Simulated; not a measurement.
# Calculated records

```
! title: How NbC (Niobocarbide, Fm-3m) expands on warming
! method: DFT PBEsol, scalar-relativistic, plane waves, PAW; PAW set soft_1
! program: unnamed code
! settings of one run: cutoff 487.2 eV, 16×16×16 k-mesh, Methfessel-Paxton occupations, smearing width 0.2 eV, search for lower states off, highest temperature 1200 K, 4×4×4 q-mesh, PAW set soft 1
! cost: 4 runs, 14 min in all on 8 threads of Arm Neoverse V1, shared host (the runs of this entry)
! notes: The program’s warnings: thermal expansion settings.
! settings of these figures: PBEsol, 487.2 eV, k 16×16×16, q 4×4×4
! volume expansion coefficient at 298 K: 18.03 1e-6/K
! C_P at 298 K: 18.88 J/mol-atom/K
! entropy at 298 K: 17.96 J/mol-atom/K
! isothermal bulk modulus at 298 K: 306.8 GPa
! Grüneisen parameter at 298 K: 1.981
! volume at 298 K: 11.11 Å³/atom
! principal linear expansion coefficients at 298 K: 6.009, 6.009, 6.009 1e-6/K
CELL_PARAMETERS angstrom
0.00000 2.22488 2.22488
2.22488 0.00000 2.22488
2.22488 2.22488 0.00000
ATOMIC_POSITIONS crystal
Nb 0.00000 0.00000 0.00000
C 0.50000 0.50000 0.50000
```

[Logs are printed without paths, hosts, clocks, repeated set-up lines and the standing remarks that a program may print on its own settings, such as how far it seeks lower states.]

[Hosts, paths, dates, database ids (printed as entryN), source tags and the programs' standing remarks are cut or masked in the printed files.]

[A step with changed settings may run another functional than the one named; its input shows which.]
